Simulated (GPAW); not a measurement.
## How the form of the self-energy moves the gap of CsGeCl3 (R3m)

Aim: compare treatments of exchange, screening and correlation for the gap of CsGeCl3 (R3m).

Calculated with GPAW 26.7.0; LDA and many-body steps on it, plane waves.

Report form: the programs' logs are mostly left out.

### Step 1. The structure

The structure is trigonal, space group R3m (No. 160). The conventional cell has a = 7.694 Å, b = 7.694 Å, c = 9.535 Å, α = 90.00°, β = 90.00°, γ = 120.00°. Nearest to Cs lie 12 Cl at 3.86 to 3.90 Å. Ge has 3 Cl at 2.37 Å nearest. Nearest to Cl lie 2 Ge at 2.37 to 3.10 Å and 4 Cs at 3.86 to 3.90 Å. Farther neighbours and most contacts between anions are not listed.

Structure file:

```cif
data_structure
_symmetry_space_group_name_H-M 'P 1'
_symmetry_Int_Tables_number 1
_cell_length_a 5.4619
_cell_length_b 5.4619
_cell_length_c 5.4619
_cell_angle_alpha 89.546
_cell_angle_beta 89.546
_cell_angle_gamma 89.546
_cell_volume 162.93
loop_
_atom_site_label
_atom_site_type_symbol
_atom_site_fract_x
_atom_site_fract_y
_atom_site_fract_z
_atom_site_occupancy
Cs1 Cs 0.99840 0.99840 0.99840 1
Ge2 Ge 0.51553 0.51553 0.51553 1
Cl3 Cl 0.49671 0.49671 0.94864 1
Cl4 Cl 0.49671 0.94864 0.49671 1
Cl5 Cl 0.94864 0.49671 0.49671 1
```

The cell and positions are those that the Materials Project relaxed with its own functionals (PBE, PBE+U or r2SCAN), kept fixed. Spin-orbit coupling is left out unless a step names it.

### Step 2. Empty states on the mesh, 4×4×4 mesh, 203 bands

This step: GPAW 26.7.0; DFT, LDA, plane waves, PAW.

The sums over transitions need many empty states on a uniform mesh; this step solves for them.

File run.py:

```python
import json
import numpy as np
from gpaw.mpi import world
from gpaw import GPAW

calc = GPAW('gs.gpw').fixed_density(kpts={'size': (4, 4, 4), 'gamma': True},
    nbands=236,
    convergence={'bands': 203},
    txt='nscf.txt')
calc.write('full.gpw', mode='all')
res = {}
kpts = calc.get_ibz_k_points()
res['kpts'] = kpts
res['eigenvalues'] = [calc.get_eigenvalues(kpt=k) for k in range(len(kpts))]
res['n_electrons'] = calc.get_number_of_electrons()

if world.rank == 0:
    with open('result.json', 'w') as f:
        json.dump(res, f, default=lambda x: x.tolist())
```

The run is started by

```bash
$ mpirun -n 4 gpaw python run.py
```

It took 2.1 min on 4 MPI ranks of Arm Neoverse V1, shared host; peak memory 1.1 GiB.

Numbers from this step:

| Item | Value |
| --- | --- |
| gap | 1.948 eV |
| k of the valence top | 0.5, 0.5, 0.5 |
| k of the conduction bottom | 0.5, 0.5, 0.5 |
| least direct gap | 1.948 eV |
| k points computed | 13 |
| lowest point of the top converged band, above the valence top | 56.2198 eV |

On this mesh the gap is 1.948 eV.

### Step 3. G0W0, Godby-Needs plasmon pole

G0W0 replaces the xc potential by the self-energy, built once from these orbitals. Only a window of levels is corrected, while the sums run over the empty bands that the input names.

This step: G0W0 with a vertex from the rALDA kernel on LDA, plane waves, PAW.

File run.py:

```python
import json
import numpy as np
from gpaw.mpi import world
from gpaw.response.g0w0 import G0W0

gw = G0W0('full.gpw',
    filename='gw',
    kpts=[0, 12],
    bands=(15, 19),
    ecut=65,
    nbands=193,
    integrate_gamma='WS',
    ppa=True,
    xc='rALDA',
    fxc_mode=None,
    fxc_modes=['GWP', 'GWS', 'GWG'],
    do_GW_too=True)
gw.calculate()
res = {mode: {k: v for k, v in r.items() if k != 'sigma_eskwn'}
       for mode, r in gw.all_results.items()}

if world.rank == 0:
    with open('result.json', 'w') as f:
        json.dump(res, f, default=lambda x: x.tolist())
```

The run is started by

```bash
$ mpirun -n 4 gpaw python run.py
```

Wall time 11 min (4 MPI ranks); peak memory 6 GiB.

Numbers from this step:

```yaml
gap_with_the_vertex_in_the_polarisability: 3.174 eV
gap_with_the_vertex_in_the_self_energy: 3.435 eV
gap_with_the_vertex_in_both: 3.351 eV
g0w0_gap_on_the_points_computed: 3.272 eV
least_direct_g0w0_gap_on_the_computed_points: 3.272 eV
z_at_the_valence_top: 0.8013
z_at_the_conduction_bottom: 0.8189
starting_gap_on_the_mesh: 1.948 eV
k_of_the_valence_top: 0.5, 0.5, 0.5
k_of_the_conduction_bottom: 0.5, 0.5, 0.5
```

The gap on the mesh goes from 1.95 eV to 3.27 eV, a correction of +1.32 eV.

### Step 4. G0W0 with rALDA vertex

run.py: that of step 3 with these lines changed.

```diff
@@ -9,4 +9,4 @@
     bands=(15, 19),
-    ecut=65,
-    nbands=193,
+    ecut=39,
+    nbands=90,
     integrate_gamma='WS',
@@ -14,5 +14,3 @@
     xc='rALDA',
-    fxc_mode=None,
-    fxc_modes=['GWP', 'GWS', 'GWG'],
-    do_GW_too=True)
+    fxc_mode='GWG')
 gw.calculate()
```

The run is started by

```bash
$ mpirun -n 4 gpaw python run.py
```

Wall time 2.8 min (4 MPI ranks); peak memory 3.2 GiB.

This step gave:

```
quasiparticle gap on the points computed              : 3.235 eV
least direct quasiparticle gap on the computed points : 3.235 eV
Z at the valence top                                  : 0.8127
Z at the conduction bottom                            : 0.8308
starting gap on the mesh                              : 1.948 eV
k of the valence top                                  : 0.5, 0.5, 0.5
k of the conduction bottom                            : 0.5, 0.5, 0.5
```

Against G0W0 in GPAW (4×4×4 mesh, 193 bands, screening to 65 eV, Godby-Needs plasmon pole), the gap moves by −0.037 eV.

### Step 5. The runs together

Times are wall times on 4 MPI ranks of Arm Neoverse V1, shared host, good to a factor of about two.

```
                           run   mesh  bands  screening cutoff (eV)  DFT gap (eV)  gap on the mesh (eV)  direct (eV)     time
G0W0, Godby-Needs plasmon pole  4×4×4    193                     65         1.948                 3.272        3.272   11 min
        G0W0 with rALDA vertex  4×4×4     90                     39         1.948                 3.235        3.235  2.8 min
```

### Step 6. Summary of results

| Quantity | Value |
| --- | --- |
| G0W0, Godby-Needs plasmon pole | 3.272 eV |
| G0W0 with rALDA vertex | 3.235 eV |
| known limits | not at the basis limit; no spin-orbit coupling |

**Reading.** G0W0 with rALDA vertex: −0.037 eV against G0W0, Godby-Needs plasmon pole, at other bands or cutoff, so not like for like. With the rALDA kernel as a vertex the gap is 3.17 eV (in the polarisability), 3.43 eV (in the self-energy) and 3.35 eV (in both), against 3.27 eV without. Bands and cutoff are finite, so the gap is not at the basis limit. The miss can reach some tenths of an eV and take either sign; the mesh is an error of its own. These stock PAW sets were not made for GW; the filled d or f shell of Ge lies in the frozen core, which bears on start and correction. In the G0W0 runs levels were corrected at 2 k points alone, so a gap called «on the mesh» is the least over those, and an edge elsewhere would be missed. Mesh or cutoff lie under what a gap needs, so these runs test behaviour and cost; their gaps are not to be quoted. The many-body steps are scalar-relativistic: spin-orbit coupling is not in them.

[Paths, hosts, dates, memory and timing lines, banners, echoed tables and standing remarks are left out of the program output.]

[Logs are printed without paths, hosts, clocks, repeated set-up lines and the standing remarks that a program may print on its own settings, such as how far it seeks lower states.]

[Runs of the session that timed out or met a known fault of the program may be left out.]

[Hosts, paths, dates, database ids (printed as entryN), source tags and the programs' standing remarks are cut or masked in the printed files.]
